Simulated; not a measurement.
# Te_S in SrAl2S4 (Cccm), charge 0, part 2 of 2

How does the lattice of SrAl2S4 (Cccm) respond to Te_S at charge 0, and which states lie at the filling edge? The model is a cell of 56 host atoms with 1 S taken out and 1 Te put in.

Plane-wave PAW DFT, PBEsol; relaxation and single points of a defect supercell.

So far: Set-up; Relaxation, PBEsol.

## (3) Single point on the relaxed structure

Level of this step: plane-wave PAW DFT, PBEsol; single point of a neutral defect supercell on the structure relaxed with PBEsol.

The relaxed structure is kept and the sampling changed to a 2×2×2 shifted mesh. This run also reports how far each state near the gap is spread.

The sampling is now a 2×2×2 shifted mesh.

Contents of q0.point/input.yaml:

```yaml
crystal:
  checkpoint: "../q0.relax.run"
  host: checkpoint
basis:
  ecutwfc: 420
  xc_grid: 2
hamiltonian:
  xc: pbesol
kpoints:
  mp_grid: { grid: [2, 2, 2], shift: [0.5, 0.5, 0.5] }
scf:
  occupations: { method: fermi_dirac, width: 0.01 }
  max_iter: 60
output:
  forces: true
  eigenvalues: true
  charged_corrections:
    epsilon: [5.15, 4.65, 4.64]
    static_epsilon: [9.32, 8.46, 7.92]
    defect_position: [0.417431, 0.417431, 0.832569]
  eigenstates: { localisation: true }
  populations: true
  band_densities: [{ bands: [v1, v1] }, { bands: [c1, c1] }]
  write_density: true
  write_potential: true
  volumetric_format: npy
checkpoint:
  read: "../q0.relax.run"
  write: "../q0.point.run"
  compress: false
  write_wavefunctions: false
  write_every: 100000
```

Launch:

```console
$ dft run input.yaml --threads 4 --pin off --max-ram 7536MiB --backend cpu --events-out ev --progress --plain --runs-dir out
```

Numbers of over 12 decimals in the logs are rounded to 6 here.

What it wrote:

```text
[...]
crystal.checkpoint: the structure is that of <dir>, a `relax` run, at its step 6: its result, under pbesol at a charge of 0 e; 56 atoms read, 0 with a starting moment; crystal.structure_sha256 for this input is
[...]
Crystal: 56 atoms, lattice volume = 1277.713 Å³
Basis set: ecut = 420 eV, 24919 PW (Γ), exchange–correlation on 200×162×160 points (8 copies of the dense FFT grid, shifted against one another)
Bands: 221, of which v1, the nominal top of the filled ones, is band 165 counted from 1 (164 counted from 0)
Symmetry: 1 space group operations
[...]
k-points: 4 of 8 (time reversal used)
[...]
iter 1 solved again at ethr=7.28e-7 eV; its pass at ethr=3.10e-3 eV (dr2=2.40e-3 eV) is discarded
[...]
SCF iter   6: F=-70744.828430 eV  HF=-70744.828430 eV  |F-HF|=3.13e-8  |Δ(HF+E_count)|=   2.83e-7  Δρ=7.08e-7  dr2=1.46e-8  ethr=3.03e-11  ⟨swp⟩=15.5  Hψ=7558  notcnv=0
SCF 1 converged in 6 iterations: F = -70744.828430 eV  dr2 = 1.46e-8
[...]
SCF converged after 6 iterations
Free energy (F): -70744.828430 eV
[...]
Internal energy: -70744.828430 eV  (E = F + TS)
E sigma→0 (E₀):  -70744.828430 eV
Fermi energy:    6.677920 eV
[...]
--- Forces (eV/Å), atoms counted from 1 ---
  atom   1  Sr     0.00074538    -0.00559350    -0.00765426
  atom   2  Sr     0.00170416    -0.00722571    -0.00667888
  [... 3 atoms left out ...]
  atom   6  Sr    -0.00410296     0.01456484     0.01187168
  [... 1 atom left out ...]
  atom   8  Sr     0.00264988    -0.00383895     0.00725762
  [... 3 atoms left out ...]
  atom  12  Al     0.00573169    -0.00211222    -0.01092539
  [... 1 atom left out ...]
  atom  14  Al    -0.01088217    -0.00001698     0.00852683
  [... 3 atoms left out ...]
  atom  18  Al     0.00731259    -0.00921621     0.00842107
  [... 2 atoms left out ...]
  atom  21  Al    -0.01249707     0.00922449    -0.00775076
  [... 26 atoms left out ...]
  atom  48  S      0.04030880     0.00903597     0.02343222
  atom  49  S      0.03591309    -0.00660087     0.00141373
  [... 2 atoms left out ...]
  atom  52  S      0.01481833    -0.00654710    -0.00856509
  [... 1 atom left out ...]
  atom  54  Te    -0.03264979    -0.00968409    -0.01886313
  [... 2 atoms left out ...]
  max |Σ_I F_I| component: 1.09e-5 eV/Å
--- Band table (eV) ---
[...]
[... further k-points left out ...]
--- Löwdin populations: 56 sites ---
  site symbol       q [e]
     0     Sr      8.3236
     1     Sr      8.3217
  [... 3 atoms left out ...]
     5     Sr      8.3314
  [... 1 atom left out ...]
     7     Sr      8.3315
  [... 3 atoms left out ...]
    11     Al      2.5457
  [... 1 atom left out ...]
    13     Al      2.5451
  [... 3 atoms left out ...]
    17     Al      2.4626
  [... 2 atoms left out ...]
    20     Al      2.4630
  [... 26 atoms left out ...]
    47      S      6.5459
    48      S      6.5697
  [... 2 atoms left out ...]
    51      S      6.5694
  [... 1 atom left out ...]
    53     Te     16.3428
  [... 2 atoms left out ...]
  spilling = 0.012090 (of n_electrons = 330.000000)
--- Band densities, each state counted as filled ---
  window                                       electrons  max residual (eV)  cut levels
  bands: [v1, v1]                               2.000000             2.3e-9           0
  bands: [c1, c1]                               2.000000             3.2e-4           0
```

It took 89 s on 4 threads of Arm Neoverse V1, shared host; peak memory 5 GiB.

Under PBEsol at a 2×2×2 shifted mesh the largest force component on this structure is 0.04 eV/Å.

From eigenstates.tsv, first k-point; energies on the run's zero. The participation number counts the atoms that a state is spread over, of 56; bands count from 0.

| spin | band | energy (eV) | occupation | participation | largest share on | share |
| --- | --- | --- | --- | --- | --- | --- |
| both | 159 | 4.379 | 2.00 | 27.9 | S45 | 0.09 |
| both | 160 | 4.425 | 2.00 | 27.1 | S44 | 0.06 |
| both | 161 | 4.463 | 2.00 | 23.4 | S33 | 0.06 |
| both | 162 | 4.598 | 2.00 | 10.4 | Te54 | 0.26 |
| both | 163 | 4.726 | 2.00 | 12.1 | Te54 | 0.21 |
| both | 164 | 4.802 | 2.00 | 4.7 | Te54 | 0.45 |
| both | 165 | 8.535 | 0.00 | 42.1 | Sr6 | 0.05 |
| both | 166 | 8.633 | 0.00 | 43.9 | Al14 | 0.05 |
| both | 167 | 8.675 | 0.00 | 47.6 | Al21 | 0.05 |
| both | 168 | 8.707 | 0.00 | 50.0 | Al14 | 0.04 |
| both | 169 | 8.760 | 0.00 | 50.7 | Al20 | 0.03 |

Under PBEsol at the first k-point of a 2×2×2 shifted mesh, the highest filled state is spread over 5 of 56 atoms, and the lowest empty one, 3.73 eV above it, is spread over 42 of 56 atoms.

Valence electrons by atom (Löwdin), nearest atoms first, with the excess over far atoms of the same element, which can also hold differences between inequivalent host sites (the log counts sites from 0):

| atom | distance from the centre (Å) | electrons | excess |
| --- | --- | --- | --- |
| Te54 | 0.21 | 16.343 | - |
| Al12 | 2.40 | 2.546 | 0.090 |
| Al14 | 2.41 | 2.545 | 0.089 |
| Sr6 | 3.26 | 8.331 | 0.008 |
| Sr8 | 3.27 | 8.332 | 0.008 |
| S49 | 3.49 | 6.570 | 0.000 |
| S52 | 3.49 | 6.569 | 0.000 |
| S48 | 3.50 | 6.546 | -0.023 |

Smooth density of the highest filled band in the ac plane at fractional y = 0.417, through the centre, with atoms of Sr and Al and S and Te within 0.45 Å of it.

Ten steps, logarithmic in the rise over the least value, from '0' (0.00 Å⁻³) to '9' (0.16 Å⁻³), each cell a mean:
```
11103432000147888753102320121000000000000
00002453101235799986411332112100000000000
00001344201455468998641123101110000100000
00000122201467877778753101100000000110010
00000001000257998754554200000000000011001
00000000000135799997532110000000000001000
00000000000013468998763100000000000000000
00000000000001235677775310000000000000000
00000000000000012345555410000000000000000
00000000000000000011223210000000000000000
00000000000000000000000000000000000000000
00000000000000000000001222110000000000000
00000000000000000000001222110000000000000
00000000000000000000000011000000000000000
00000000000000000000000001221100001110000
00000000000000000000000001233210000110010
00000000000000000001000000122221000011011
00000000000000000000000000001111000000001
00000000000000000000000000000000000000000
00000000000000000000000000000000110000000
00000011000000000000000000000000010000000
00000000000112110000000000000000000110000
11000000000234432100000000000000000011001
11001210000356665420011101110000000000001
```
Columns run along a (14.7 Å), rows up along c (11.9 Å). Atoms in or near the plane, at fractional coordinates: Sr at (0.88, 0.12), Sr at (0.88, 0.62), Al at (0.62, 0.12), Al at (0.63, 0.61), Al at (0.13, 0.13), Al at (0.13, 0.63), S at (0.92, 0.33), S at (0.92, 0.83), S at (0.42, 0.33), Te at (0.41, 0.84).

Smooth density of the lowest empty band in the ac plane at fractional y = 0.417, through the centre, with atoms of Sr and Al and S and Te within 0.45 Å of it.

Ten steps, logarithmic in the rise over the least value, from '0' (0.01 × 1e-2 Å⁻³) to '9' (1.21 × 1e-2 Å⁻³), each cell a mean:
```
44555445667788887655555554334455544321234
33334433455677777655555666532234443321123
22222454333444576654455556654333333433432
33322355555444467654445555555544333443454
44433345666666666554334444445555543333344
45554334567777777644555544334566654211234
45666544556777777655788876432346786310023
45555543456667776655799987764323578521123
34444443235566666554689987887655676454322
33334555423455666554579998888877789867543
33323566643345555554446899899887778866654
43443356654334555555433467788877766653444
43444344555434455555443444445666665431234
33333333444433466544444456643344454421123
32222344333333356654444445665422223433443
33222345544444554565445444566543222343554
33433345566655567666545554445555432344444
45554434566666666655544554434456654222333
56666544456677665543444445432246776310024
56655543456666666544565444443213577520124
45554443345666666554567644555444565454323
34444555555666666554457765666655678777543
44433567766677766654445677677666667766654
45553456777777776655444455666666555544454
```
Columns run along a (14.7 Å), rows up along c (11.9 Å). Atoms in or near the plane, at fractional coordinates: Sr at (0.88, 0.12), Sr at (0.88, 0.62), Al at (0.62, 0.12), Al at (0.63, 0.61), Al at (0.13, 0.13), Al at (0.13, 0.63), S at (0.92, 0.33), S at (0.92, 0.83), S at (0.42, 0.33), Te at (0.41, 0.84).

Valence density in the ac plane at fractional y = 0.417, through the centre, with atoms of Sr and Al and S and Te within 0.45 Å of it. It is the smooth field of the valence electrons, not physical close to the nuclei.

Ten steps, logarithmic in the rise over the least value, from '0' (0 e/Å³) to '9' (15 e/Å³), each cell a mean:
```
12334321100122221100001233221000011111000
01234432100123454210001233321000012333210
00112333210123688632100122332100013444421
10001222110013589973210001222100012442343
21000001100001257875311000011100001244344
32110000000000123454321100000001111123444
32211100000000001222222111000012343211233
22111111000000000011222111111002456531111
11111121100000000000011101111101356654100
11111111110000000000001110111110135665310
11222211110000000000001111111110012344311
12233221100000000000001222211000001112110
11334332100011111000001233221000011211100
01234432100012333210001233321100112333210
00113333210012344432100122332100013444421
10001222210001343343210001222100012442343
21000011100000234344321000011110001244344
32110000000000013444421100000011111123444
32211100000000001123332111100012343211223
22111111000000000011222111111012455531111
11111121100000000000011101111101356653100
11111111110000000000001110111110135664210
11222111110000000000001121111100012344211
12333211100111100000011222211000001112111
```
Columns run along a (14.7 Å), rows up along c (11.9 Å). Atoms in or near the plane, at fractional coordinates: Sr at (0.88, 0.12), Sr at (0.88, 0.62), Al at (0.62, 0.12), Al at (0.63, 0.61), Al at (0.13, 0.13), Al at (0.13, 0.63), S at (0.92, 0.33), S at (0.92, 0.83), S at (0.42, 0.33), Te at (0.41, 0.84).

From the caveats of place-levels on the PBEsol run of this state at a 2×2×2 shifted mesh, each cut to its opening words:

- charge 0: its displacements don't fall off away from the defect: farther atoms stand 0.034 Å off the host's places

## (4) Outcome

* charge: 0
* total moment: none, the run has no spin polarisation
* energy gained in the first finished relaxation of this state as set up: 2.02 eV, from the randomly displaced start
* largest displacement from the ideal sites: 0.21 Å
* neighbours of Te54: Al 2.57, Al 2.57, Sr 3.21, Sr 3.21, S 3.38, S 3.40 Å
* move of Te54 off its site: 0.21 Å
* highest filled state at the first k-point: spread over 5 of 56 atoms
* lowest empty state at the first k-point: 3.73 eV above it, spread over 42 of 56 atoms

**Reading.** At charge 0 the cell relaxes by 2.02 eV from its start (a figure that depends in part on that start) in its first finished relaxation; after the last one (PBEsol) atoms stand up to 0.21 Å from the ideal sites; at the first k-point the highest filled state is spread over 5 of 56 atoms and the lowest empty one lies 3.73 eV above it. place-levels (PBEsol) holds charge 0 at 0 μB, and puts (+1/0) at -0.01 eV (with band filling) and (0/−1) at 3.84 eV (with band filling) above the valence top, with a gap of 3.80 eV. The energy fell by 2.020 eV from the randomly displaced start; against the sites as typed, Te54 ends farthest off, by 0.21 Å, once the mean shift is taken out. What this leaves open: PBEsol makes the gap too small and tends to spread out bound carriers; spin–orbit coupling, which can matter with heavy atoms, is left out.

[Logs are printed without paths, hosts, clocks, repeated set-up lines and the standing remarks that a program may print on its own settings, such as how far it seeks lower states.]

[Hosts, paths, dates, database ids (printed as entryN), source tags and the programs' standing remarks are cut or masked in the printed files.]

[A defect's name tells the site on which it was built; relaxed atoms can leave that site.]

[For some hosts the program warned that the k-mesh of the response run may be too coarse for force constants and the static dielectric constant; such warnings are not shown here.]
